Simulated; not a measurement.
# H_S in ZnS (F-43m), charge +2

Wanted: the geometry of H_S at charge +2 in ZnS (F-43m), and the states that it brings. We take a cell of 54 host atoms with 1 S taken out and 1 H put in.

Method: plane-wave PAW DFT, r2SCAN; relaxation and single points of a defect supercell at fixed charge in a uniform background.

### 1. Set-up

The cell holds 54 atoms: 27 Zn, 26 S and 1 H. Its edges and angles: a = 11.435 Å, b = 11.435 Å, c = 11.435 Å, α = 60.0°, β = 60.0°, γ = 60.0°. It derives from ZnS (space group F-43m). Nearest the centre at fractional (0.250, 0.583, 0.583): H10 at 0.00 Å, Zn35 at 2.33 Å, Zn17 at 2.33 Å, Zn29 at 2.33 Å, Zn33 at 2.33 Å, S16 at 3.81 Å, S12 at 3.81 Å, S52 at 3.81 Å. The cell carries charge +2.

Structure file:

```xyz
54
Lattice="0.0000 8.0855 8.0855 8.0855 0.0000 8.0855 8.0855 8.0855 0.0000" Properties=species:S:1:pos:R:3 pbc="T T T"
Zn    0.0000    0.0000    0.0000
S     4.0427    4.0427    4.0427
Zn    2.6952    2.6952    0.0000
S     6.7379    6.7379    4.0427
Zn    5.3903    5.3903    0.0000
S     9.4331    9.4331    4.0427
Zn    2.6952    0.0000    2.6952
S     6.7379    4.0427    6.7379
Zn    5.3903    2.6952    2.6952
H     9.4331    6.7379    6.7379
Zn    8.0855    5.3903    2.6952
S    12.1282    9.4331    6.7379
Zn    5.3903    0.0000    5.3903
S     9.4331    4.0427    9.4331
Zn    8.0855    2.6952    5.3903
S    12.1282    6.7379    9.4331
Zn   10.7806    5.3903    5.3903
S    14.8234    9.4331    9.4331
Zn    0.0000    2.6952    2.6952
S     4.0427    6.7379    6.7379
Zn    2.6952    5.3903    2.6952
S     6.7379    9.4331    6.7379
Zn    5.3903    8.0855    2.6952
S     9.4331   12.1282    6.7379
Zn    2.6952    2.6952    5.3903
S     6.7379    6.7379    9.4331
Zn    5.3903    5.3903    5.3903
S     9.4331    9.4331    9.4331
Zn    8.0855    8.0855    5.3903
S    12.1282   12.1282    9.4331
Zn    5.3903    2.6952    8.0855
S     9.4331    6.7379   12.1282
Zn    8.0855    5.3903    8.0855
S    12.1282    9.4331   12.1282
Zn   10.7806    8.0855    8.0855
S    14.8234   12.1282   12.1282
Zn    0.0000    5.3903    5.3903
S     4.0427    9.4331    9.4331
Zn    2.6952    8.0855    5.3903
S     6.7379   12.1282    9.4331
Zn    5.3903   10.7806    5.3903
S     9.4331   14.8234    9.4331
Zn    2.6952    5.3903    8.0855
S     6.7379    9.4331   12.1282
Zn    5.3903    8.0855    8.0855
S     9.4331   12.1282   12.1282
Zn    8.0855   10.7806    8.0855
S    12.1282   14.8234   12.1282
Zn    5.3903    5.3903   10.7806
S     9.4331    9.4331   14.8234
Zn    8.0855    8.0855   10.7806
S    12.1282   12.1282   14.8234
Zn   10.7806   10.7806   10.7806
S    14.8234   14.8234   14.8234
```

Known beforehand: the electronic dielectric constant, 6.09, and the static one, 9.21, computed on the host (DFPT, PBEsol, on the r2SCAN cell), and a cell off the functional's own equilibrium shifts the ionic part.

The cell's shortest repeat is 11.4 Å.

The total moment is held at 1 μB.

### 2. Relaxing the atoms, r2SCAN

Random displacements of about 0.05 Å break the site symmetry at the start, so that the relaxation can reach a distorted minimum if there is one. Forces are taken at one point at (¼, ¼, ¼). The cell holds 2 electrons fewer than the neutral one, with a uniform background that keeps it neutral on the whole. The electron count is odd, so at least one spin is unpaired; this run locks the moment at 1 μB.

Contents of qp2_M1.relax/input.yaml:

```yaml
crystal:
  lattice:
    - [0.0, 2.69516123, 2.69516123]
    - [2.69516123, 0.0, 2.69516123]
    - [2.69516123, 2.69516123, 0.0]
  atoms:
    - { symbol: Zn, position: [0.0, 0.0, 0.0] }
    - { symbol: S, position: [0.75, 0.75, 0.75] }
  supercell: [3, 3, 3]
  defects: [{ substitution: { at: 9, symbol: H } }]
total_charge: 2
basis:
  ecutwfc: 500
  xc_grid: 2
hamiltonian:
  xc: r2scan
  pseudopotentials: { kind: paw, paw: { folder: soft_1 } }
kpoints:
  mp_grid: { grid: [1, 1, 1], shift: [0.25, 0.25, 0.25] }
magnetization:
  spin_polarized: true
  initial_magnetization: 1
  spin_locking: { lock_magnetization: hard }
scf:
  occupations: { method: fixed }
  max_iter: 80
output:
  forces: true
  charged_corrections: { epsilon: 6.09, static_epsilon: 9.21 }
relax:
  f_tol: 0.02
  max_steps: 80
  random_displacement: { amplitude: 0.05, seed: 5280 }
checkpoint:
  write: "../qp2_M1.relax.run"
  compress: false
  write_wavefunctions: true
  write_every: 100000
```

Started as:

```console
$ dft run input.yaml --threads 4 --pin off --max-ram 15073MiB --backend cpu --events-out ev --progress --plain --runs-dir out
```

Numbers of over 12 decimals in the logs are rounded to 6 here.

The program printed:

```text
[... repeated set-up lines and file paths are left out, and long positions are rounded to six places ...]
Warning: This run holds its total moment fixed (magnetization.spin_locking.lock_magnetization: hard) and mixes its density by anderson or broyden (scf.mixing.algorithm, typed or taken by auto). [...]
Engine: dft, aarch64-unknown-linux-gnu
Pseudopotentials: kind: paw
Pseudopotential: Zn, paw, valence charge 12, recommended cutoff 500 eV (meta_gga), soft_1/Zn.paw
Pseudopotential: S, paw, valence charge 6, recommended cutoff 500 eV (meta_gga), soft_1/S.paw
Pseudopotential: H, paw, valence charge 1, recommended cutoff 500 eV (meta_gga), soft_1/H.paw
Functional definition: r2SCAN
  parameter k0 = 0.174
  parameter k1 = 0.065
  parameter a1 = 4.9479
  exchange = r2scan_x(k0 = k0, k1 = k1, a1 = a1)
  correlation = r2scan_c
Crystal: 54 atoms, lattice volume = 1057.178 Å³
Basis set: ecut = 500 eV, 26813 PW (Γ), exchange–correlation on 180×180×180 points (8 copies of the dense FFT grid, shifted against one another)
Bands: 294, of which v1, the nominal top of the filled ones, is band 240 counted from 1 (239 counted from 0)
Symmetry: 1 space group operations
k-points: 1
Non-local potential: Zn, projectors of the file, l = 0: 2, l = 1: 2, l = 2: 3, l = 3: 1
Non-local potential: S, projectors of the file, l = 0: 2, l = 1: 2, l = 2: 1
Non-local potential: H, projectors of the file, l = 0: 2, l = 1: 1
PAW form: soft (Blöchl's): semilocal exchange-correlation on the pseudo side does not see the compensation charge
PAW frozen core: Zn, regenerated for the run's functional (the file was generated under x = pbe(κ = 0.804, μ = 0.219515), c = pbe(β = 0.066725))
PAW frozen core: S, regenerated for the run's functional (the file was generated under x = pbe(κ = 0.804, μ = 0.219515), c = pbe(β = 0.066725))
PAW one-centre angular grid: Zn, 590 points (default); XC on 160 Gauss nodes
PAW one-centre angular grid: S, 302 points (default); XC on 160 Gauss nodes
PAW one-centre angular grid: H, 302 points (default); XC on 160 Gauss nodes
Initial density: superposition of atomic densities (chi_scale 0.1, normalization cell, long waves kept (reshape's long-wave potential 0.16 eV rms))
Starting moments: Σ|m| = 1 μB on 54 of 54 sites
Initial wavefunctions: pseudopotential atomic-orbital guess
Functional: x = r2scan, c = r2scan; τ floored in thin density (d = 2e-4 eV/Å³)
SCF iter   1: F=—  HF=-113423.920264 eV  |F-HF|=—  |Δ(HF+E_count)|=         —  Δρ=3.52e-2 (↑3.37e-2 ↓3.52e-2)  dr2=2.64e1  dr2_τ=8.86e-2  dr2_m=1.98e-2  M=1.000 μB ∫|m|=1.030 μB  β_m=1.20  ethr=3.10e-3  ⟨swp⟩=5.0  Hψ=2138  notcnv=0  defer=100
preconditioner: auto → Resta (q_TF=auto, 2.391 Å⁻¹)  ε∞=5.3  [insulator: Δε(μ)=0.025 eV  Ē_g=12.065 eV  n_scr=258 (ndim 8)  ℏωp=25.0 eV  f_vac=0.001  ε∞_Penn≈5.3]
spin=Collinear: Resta preconditioning applied to the charge; magnetization (m = ρ↑ − ρ↓) channel mixes plain (no charge-response kernel on spin).
SCF iter   2: F=—  HF=-113419.435974 eV  |F-HF|=—  |Δ(HF+E_count)|=    4.48e0  Δρ=1.84e-2 (↑1.84e-2 ↓1.80e-2)  dr2=8.60e0  dr2_τ=1.61e-2  dr2_m=8.89e-4  M=1.000 μB ∫|m|=1.172 μB  β_m=1.20  ethr=3.10e-3  ⟨swp⟩=2.0  Hψ=1074  notcnv=0  defer=102  κ⁻¹=1.0e0(r=1)
SCF iter   3: F=—  HF=-113418.805431 eV  |F-HF|=—  |Δ(HF+E_count)|=   6.31e-1  Δρ=6.15e-3 (↑6.05e-3 ↓6.15e-3)  dr2=1.49e0  dr2_τ=3.43e-3  dr2_m=1.22e-3  M=1.000 μB ∫|m|=1.213 μB  β_m=1.20  ethr=1.80e-3  ⟨swp⟩=3.0  Hψ=1072  notcnv=0  defer=104  κ⁻¹=1.5e-2(r=2)
SCF iter   4: F=—  HF=-113418.831303 eV  |F-HF|=—  |Δ(HF+E_count)|=   2.59e-2  Δρ=2.53e-3 (↑1.81e-3 ↓2.53e-3)  dr2=1.23e-1  dr2_τ=1.25e-3  dr2_m=3.21e-3  M=1.000 μB ∫|m|=1.182 μB  β_m=1.20  ethr=3.11e-4  ⟨swp⟩=2.0  Hψ=969  notcnv=0  defer=105  κ⁻¹=5.8e-3(r=3)
SCF iter   5: F=—  HF=-113418.899399 eV  |F-HF|=—  |Δ(HF+E_count)|=   6.81e-2  Δρ=2.03e-3 (↑2.03e-3 ↓2.01e-3)  dr2=8.44e-2  dr2_τ=3.61e-4  dr2_m=3.95e-5  M=1.000 μB ∫|m|=1.189 μB  β_m=1.20  ethr=2.58e-5  ⟨swp⟩=3.0  Hψ=971  notcnv=0  defer=105  κ⁻¹=6.7e-4(r=4)
SCF iter   6: F=—  HF=-113418.874895 eV  |F-HF|=—  |Δ(HF+E_count)|=   2.45e-2  Δρ=3.81e-4 (↑3.53e-4 ↓3.81e-4)  dr2=4.81e-3  dr2_τ=4.54e-5  dr2_m=1.70e-4  M=1.000 μB ∫|m|=1.197 μB  β_m=1.20  ethr=1.76e-5  ⟨swp⟩=2.0  Hψ=649  notcnv=0  defer=105  κ⁻¹=2.7e-4(r=5)
SCF iter   7: F=—  HF=-113418.873065 eV  |F-HF|=—  |Δ(HF+E_count)|=   1.83e-3  Δρ=2.99e-4 (↑2.94e-4 ↓2.99e-4)  dr2=1.38e-3  dr2_τ=1.40e-5  dr2_m=2.27e-5  M=1.000 μB ∫|m|=1.197 μB  β_m=1.20  ethr=1.00e-6  ⟨swp⟩=2.0  Hψ=1019  notcnv=0  defer=105  κ⁻¹=4.1e-5(r=6)
SCF iter   8: F=—  HF=-113418.878454 eV  |F-HF|=—  |Δ(HF+E_count)|=   5.39e-3  Δρ=2.52e-4 (↑2.07e-4 ↓2.52e-4)  dr2=1.04e-3  dr2_τ=3.97e-6  dr2_m=3.47e-5  M=1.000 μB ∫|m|=1.195 μB  β_m=1.20  ethr=2.89e-7  ⟨swp⟩=2.0  Hψ=951  notcnv=0  defer=105  κ⁻¹=7.5e-6(r=7)
SCF iter   9: F=—  HF=-113418.879233 eV  |F-HF|=—  |Δ(HF+E_count)|=   7.79e-4  Δρ=2.31e-4 (↑1.79e-4 ↓2.31e-4)  dr2=9.29e-4  dr2_τ=3.40e-6  dr2_m=2.52e-5  M=1.000 μB ∫|m|=1.195 μB  β_m=1.20  ethr=2.17e-7  ⟨swp⟩=2.5  Hψ=970  notcnv=0  defer=105  κ⁻¹=6.4e-7(r=8)
SCF iter  10: F=—  HF=-113418.879697 eV  |F-HF|=—  |Δ(HF+E_count)|=   4.65e-4  Δρ=1.02e-4 (↑1.02e-4 ↓9.14e-5)  dr2=2.52e-4  dr2_τ=1.66e-6  dr2_m=2.22e-6  M=1.000 μB ∫|m|=1.194 μB  β_m=1.20  ethr=1.94e-7  ⟨swp⟩=2.0  Hψ=967  notcnv=0  defer=105  κ⁻¹=7.0e-7(r=8)
SCF iter  11: F=—  HF=-113418.880138 eV  |F-HF|=—  |Δ(HF+E_count)|=   4.41e-4  Δρ=9.70e-5 (↑3.60e-5 ↓9.70e-5)  dr2=8.92e-5  dr2_τ=8.78e-7  dr2_m=2.72e-5  M=1.000 μB ∫|m|=1.195 μB  β_m=1.20  ethr=5.26e-8  ⟨swp⟩=2.0  Hψ=943  notcnv=0  defer=105  κ⁻¹=2.6e-6(r=8)
SCF iter  12: F=—  HF=-113418.880241 eV  |F-HF|=—  |Δ(HF+E_count)|=   1.03e-4  Δρ=7.42e-5 (↑2.65e-5 ↓7.42e-5)  dr2=6.26e-5  dr2_τ=3.40e-7  dr2_m=1.35e-5  M=1.000 μB ∫|m|=1.195 μB  β_m=1.20  ethr=1.86e-8  ⟨swp⟩=2.0  Hψ=967  notcnv=0  defer=105  κ⁻¹=6.8e-5(r=8)
SCF iter  13: F=—  HF=-113418.880275 eV  |F-HF|=—  |Δ(HF+E_count)|=   3.42e-5  Δρ=3.89e-5 (↑2.32e-5 ↓3.89e-5)  dr2=2.67e-5  dr2_τ=9.63e-8  dr2_m=3.46e-6  M=1.000 μB ∫|m|=1.195 μB  β_m=1.20  ethr=1.31e-8  ⟨swp⟩=2.0  Hψ=967  notcnv=0  defer=105  κ⁻¹=3.0e-5(r=8)
SCF iter  14: F=—  HF=-113418.880263 eV  |F-HF|=—  |Δ(HF+E_count)|=   1.23e-5  Δρ=1.66e-5 (↑1.59e-5 ↓1.66e-5)  dr2=4.51e-6  dr2_τ=1.67e-8  dr2_m=9.26e-8  M=1.000 μB ∫|m|=1.195 μB  β_m=1.20  ethr=2.09e-9  ⟨swp⟩=2.5  Hψ=2324  notcnv=0  κ⁻¹=1.6e-4(r=8)
SCF iter  15: F=-113418.880275 eV  HF=-113418.880274 eV  |F-HF|=8.02e-7  |Δ(HF+E_count)|=   1.16e-5  Δρ=6.98e-6 (↑6.48e-6 ↓6.98e-6)  dr2=1.22e-6  dr2_τ=4.88e-9  dr2_m=1.59e-8  M=1.000 μB ∫|m|=1.195 μB  ethr=9.41e-10  ⟨swp⟩=3.5  Hψ=1732  notcnv=0
[...]
SCF iter   7: F=—  HF=-113419.917049 eV  |F-HF|=—  |Δ(HF+E_count)|=   7.20e-8  Δρ=6.04e-6 (↑6.04e-6 ↓4.45e-6)  dr2=1.72e-6  dr2_τ=5.07e-9  dr2_m=2.12e-8  M=1.000 μB ∫|m|=1.194 μB  β_m=1.20  ethr=1.41e-9  ⟨swp⟩=2.0  Hψ=968  notcnv=0  defer=99  κ⁻¹=1.4e-4(r=6)
SCF iter   8: F=—  HF=-113419.917049 eV  |F-HF|=—  |Δ(HF+E_count)|=   1.85e-7  Δρ=6.47e-6 (↑2.97e-6 ↓6.47e-6)  dr2=7.99e-7  dr2_τ=3.62e-9  dr2_m=1.25e-7  M=1.000 μB ∫|m|=1.194 μB  β_m=1.20  ethr=3.60e-10  ⟨swp⟩=2.0  Hψ=941  notcnv=0  defer=99  κ⁻¹=1.2e-4(r=7)
SCF iter   9: F=—  HF=-113419.917049 eV  |F-HF|=—  |Δ(HF+E_count)|=   3.85e-7  Δρ=2.89e-6 (↑1.32e-6 ↓2.89e-6)  dr2=1.66e-7  dr2_τ=7.64e-10  dr2_m=2.04e-8  M=1.000 μB ∫|m|=1.194 μB  β_m=1.20  ethr=1.67e-10  ⟨swp⟩=2.0  Hψ=968  notcnv=0  defer=99  κ⁻¹=4.9e-5(r=8)
SCF iter  10: F=—  HF=-113419.917049 eV  |F-HF|=—  |Δ(HF+E_count)|=   4.34e-8  Δρ=8.81e-7 (↑7.84e-7 ↓8.81e-7)  dr2=4.51e-8  dr2_τ=9.77e-11  dr2_m=5.60e-10  M=1.000 μB ∫|m|=1.194 μB  β_m=1.20  ethr=2.09e-11  ⟨swp⟩=4.0  Hψ=2033  notcnv=0  κ⁻¹=4.1e-5(r=8)
SCF iter  11: F=—  HF=-113419.917049 eV  |F-HF|=—  |Δ(HF+E_count)|=   2.59e-8  Δρ=4.22e-7 (↑4.17e-7 ↓4.22e-7)  dr2=7.27e-9  dr2_τ=4.66e-11  dr2_m=4.88e-10  M=1.000 μB ∫|m|=1.194 μB  β_m=1.20  ethr=9.41e-12  ⟨swp⟩=3.0  Hψ=1554  notcnv=0  κ⁻¹=1.5e-5(r=8)
SCF iter  12: F=-113419.917049 eV  HF=-113419.917049 eV  |F-HF|=2.49e-9  |Δ(HF+E_count)|=   1.10e-8  Δρ=2.49e-7 (↑2.45e-7 ↓2.49e-7)  dr2=3.17e-9  dr2_τ=8.78e-12  dr2_m=5.31e-11  M=1.000 μB ∫|m|=1.194 μB  ethr=1.52e-12  ⟨swp⟩=3.0  Hψ=1318  notcnv=0
SCF 14 converged in 12 iterations: F = -113419.917049 eV  dr2 = 3.17e-9
relax step  14: F+E_penalty+E_count = -113419.91704900 eV  Δ(F+E_penalty+E_count) = -2.593e-4 eV  max|allowed force component| = 1.411e-2 eV/Å  Δτ_max = 0.0086 Å  (12 SCF iters, accepted)
NSCF: frozen V_eff on 1 k-points
the band table was solved once a step of the walk had ended and its energy, with any forces and stress, was formed, with the checks that follow a solve (2577 applications of the Hamiltonian). They found nothing against the state; [...]
iter 1 solved again at ethr=1.00e-12 eV; its pass at ethr=3.10e-3 eV (dr2=3.18e-9 eV) is discarded
SCF iter   1: F=—  HF=-113419.917049 eV  |F-HF|=—  |Δ(HF+E_count)|=         —  Δρ=2.50e-7 (↑2.45e-7 ↓2.50e-7)  dr2=3.17e-9  dr2_τ=8.93e-12  dr2_m=5.36e-11  M=1.000 μB ∫|m|=1.194 μB  β_m=1.20  ethr=1.00e-12  ⟨swp⟩=2.0  Hψ=2116  notcnv=0
SCF iter   2: F=-113419.917049 eV  HF=-113419.917049 eV  |F-HF|=3.64e-10  |Δ(HF+E_count)|=   2.28e-9  Δρ=1.89e-7 (↑1.89e-7 ↓1.89e-7)  dr2=2.07e-9  dr2_τ=4.30e-12  dr2_m=6.16e-12  M=1.000 μB ∫|m|=1.194 μB  ethr=1.00e-12  ⟨swp⟩=2.0  Hψ=1075  notcnv=0
SCF 15 converged in 2 iterations: F = -113419.917049 eV  dr2 = 2.07e-9
NSCF: frozen V_eff on 1 k-points
the band table was solved once a step of the walk had ended and its energy, with any forces and stress, was formed, with the checks that follow a solve (1795 applications of the Hamiltonian). They found nothing against the state; [...]
SCF converged after 2 iterations
Stability not checked: this state was not tested for a lower state beside it, because the mixer in use, unlike msr1, does not test its closes by its own steps (another_mixer; see scf.mixing.algorithm and scf.lower_state_search)
Magnetization: 1.0000 μB (240.0000 up, 239.0000 down)
Absolute magnetization: 1.1993 μB (∫|ρ↑−ρ↓|, with the PAW one-centre terms)
Spin contamination: 0.0008 ħ² per cell (⟨S²⟩ above its minimum at these occupations)
Per-site moments (μB) at R_I (Å): [(0.00672006, 0.957855), (0.024416, 0.956504), (0.00437811, 0.955629), [... 51 left out ...]
Free energy (F): -113419.917049 eV
Harris-Foulkes:  -113419.917049 eV  (|F-HF|=3.64e-10)
Internal energy: -113419.917049 eV  (E = F + TS)
E sigma→0 (E₀):  -113419.917049 eV
Fermi energy:    5.306455 (↑ 5.288228, ↓ 5.306455) eV
--- Per-component energies (eV) ---
  E_band       = -133.938490
  E_kinetic    = 6682.072802
  E_local      = -61747.162417  (includes V_loc(G=0)·N_el)
  E_nonlocal   = 23194.081408
  E_hartree    = 23638.010942
  E_xc         = -4059.746658
  E_vxc        = -3685.604196  (∫ρ·V_xc dr)
  E_paw        = -67776.873868  (= ΣΔE_a)
  E_vpaw       = -12032.267559  (= ΣTr[D̂ρ^β])
  E_aug_tail   = 0.001838  (compensation charges beyond the density's cutoff)
  E_vtau       = 178.918831  (kinetic-family band-sum trace: ∫τ·v_τ [+ j·A + Jᵃ·Aᵃ] dr)
  E_ewald      = -33342.516505
  E_core_change = -7.784590  (= ΣΔE_core)
  E_smearing   = -0.000000  (= −TS)
  E_closure    = 0.000000  (closes the sum)
  E_deformation_potential = 23.451658  (in the stress; not in F)
  Σ components = -113419.917049   (vs F -113419.917049, Δ=0.00e0)
--- Forces (eV/Å), atoms counted from 1 ---
  atom   1  Zn    -0.00523223    -0.00335004    -0.00655168
  atom   2  S      0.00170753     0.00564054     0.00526055
  [... 7 atoms left out ...]
  atom  10  H      0.00113107     0.00122351     0.00093212
  [... 1 atom left out ...]
  atom  12  S      0.00088736    -0.00218701     0.00853065
  [... 3 atoms left out ...]
  atom  16  S     -0.00112903     0.00247965     0.00029819
  atom  17  Zn    -0.00087409    -0.00156447    -0.00310034
  [... 10 atoms left out ...]
  atom  28  S      0.00600806    -0.00274521     0.00537108
  atom  29  Zn    -0.00107956     0.00159799    -0.00183479
  [... 3 atoms left out ...]
  atom  33  Zn    -0.00178334     0.00398667    -0.00207493
  [... 1 atom left out ...]
  atom  35  Zn     0.00333581     0.00338064     0.00039354
  [... 12 atoms left out ...]
  atom  48  S      0.00425772    -0.00077464     0.00741323
  [... 3 atoms left out ...]
  atom  52  S      0.00415103     0.00203487     0.00543389
  [... 2 atoms left out ...]
  max |Σ_I F_I| component: 3.83e-4 eV/Å
--- Charged-cell corrections in eV (Makov–Payne, q = +2.000 e, ε = 9.210) ---
  F (periodic)     = -113419.917049  (uncorrected; the corrections below are reported, never added to it)
  E_corr1          = +0.886569  (monopole, q²α_M/2εL)
  F Makov-Payne    = -113419.030480  (F + E_corr1; no measured alignment; for a localised charge, not one spread in a band: unchecked)
  no potential alignment in this run, which stands beside a crystal: run the host's input off dft write-host-input, and read the two finished runs by dft place-levels (neither reads a slab, a wire or a sheet, whose cell leaves a vacuum)
--- Band table (eV) ---
  k-point 0 ↑: bands = ["-8.2537", "-7.8876", "-7.7188", "-7.6986", [... 286 left out ...] "12.5787", "12.7084", "12.7824", "12.7963"]
  k-point 0 ↓: bands = ["-8.2179", "-7.8540", "-7.6864", "-7.6644", [... 286 left out ...] "12.5921", "12.7204", "12.7938", "12.8090"]
--- Relaxed structure (14 steps of the walk, 13 accepted, 0 SCFs on fresh bases) ---
  F+E_penalty+E_count = -113419.91704900 eV   max|allowed force component| = 1.411e-2 eV/Å
  atoms:
    - { symbol: Zn, position: [0.000893, -0.000341, -0.001694] }
    - { symbol: S, position: [0.248597, 0.249761, 0.250593] }
    [... 7 atoms left out ...]
    - { symbol: H, position: [0.209009, 0.541602, 0.624643] }
    [... 1 atom left out ...]
    - { symbol: S, position: [0.248967, 0.581485, 0.918559] }
    [... 3 atoms left out ...]
    - { symbol: S, position: [0.249955, 0.920803, 0.581688] }
    - { symbol: Zn, position: [0.020956, 0.644363, 0.666806] }
    [... 10 atoms left out ...]
    - { symbol: S, position: [0.588325, 0.582454, 0.581673] }
    - { symbol: Zn, position: [0.311734, 0.353504, 0.666735] }
    [... 3 atoms left out ...]
    - { symbol: Zn, position: [0.351101, 0.683725, 0.281269] }
    [... 1 atom left out ...]
    - { symbol: Zn, position: [0.352407, 0.684893, 0.682738] }
    [... 12 atoms left out ...]
    - { symbol: S, position: [0.920512, 0.579643, 0.916148] }
    [... 3 atoms left out ...]
    - { symbol: S, position: [0.924994, 0.901499, 0.586246] }
    [... 2 atoms left out ...]
```

It took 17 min on 4 threads of Arm Neoverse V2, shared host; peak memory 4.9 GiB; 68 min of CPU time.

The steps of the relaxation:

| step | energy less that of the first step (eV) | largest force component (eV/Å) |
| --- | --- | --- |
| 1 | 0.0000 | 0.8974 |
| 2 | -0.5009 | 0.3573 |
| 3 | -0.6801 | 0.1936 |
| 4 | -0.8256 | 0.1644 |
| 5 | -0.6834 | 1.2614 |
| 6 | -0.8810 | 0.1185 |
| 7 | -0.9034 | 0.0719 |
| 8 | -0.9190 | 0.1078 |
| 9 | -0.9530 | 0.1991 |
| 10 | -0.9934 | 0.2028 |
| 11 | -1.0304 | 0.0846 |
| 12 | -1.0341 | 0.0501 |
| 13 | -1.0365 | 0.0235 |
| 14 | -1.0368 | 0.0141 |

Relaxation step 5 was tried and not accepted.

The atoms that moved most (Å, from the sites as typed, ahead of the random displacement, the mean shift of all atoms taken out):

| atom | dx | dy | dz | length |
| --- | --- | --- | --- | --- |
| H10 | 0.005 | 0.005 | -0.664 | 0.664 |
| Zn35 | 0.286 | 0.287 | 0.307 | 0.508 |
| Zn33 | -0.275 | -0.275 | 0.287 | 0.483 |
| Zn17 | -0.171 | 0.173 | -0.006 | 0.243 |
| Zn29 | 0.172 | -0.172 | -0.007 | 0.243 |
| S52 | -0.091 | 0.093 | -0.050 | 0.140 |
| S22 | 0.093 | -0.090 | -0.050 | 0.139 |
| Zn53 | 0.006 | 0.038 | 0.059 | 0.070 |

The largest force component ends at 0.0141 eV/Å, within the tolerance of 0.02 eV/Å. The energy fell by 1.04 eV, counted from the randomly displaced start.

Neighbours of H10 at the end:

| atom | distance (Å) |
| --- | --- |
| Zn17 | 1.800 |
| Zn29 | 1.800 |
| Zn33 | 3.252 |
| Zn35 | 3.268 |
| S46 | 3.345 |
| S4 | 3.346 |
| S6 | 3.347 |
| S48 | 3.347 |

(Part 1 of 2 ends here.)

[Logs are printed without paths, hosts, clocks, repeated set-up lines and the standing remarks that a program may print on its own settings, such as how far it seeks lower states.]

[Hosts, paths, dates, database ids (printed as entryN), source tags and the programs' standing remarks are cut or masked in the printed files.]

[A defect's name tells the site on which it was built; relaxed atoms can leave that site.]

[For some hosts the program warned that the k-mesh of the response run may be too coarse for force constants and the static dielectric constant; such warnings are not shown here.]
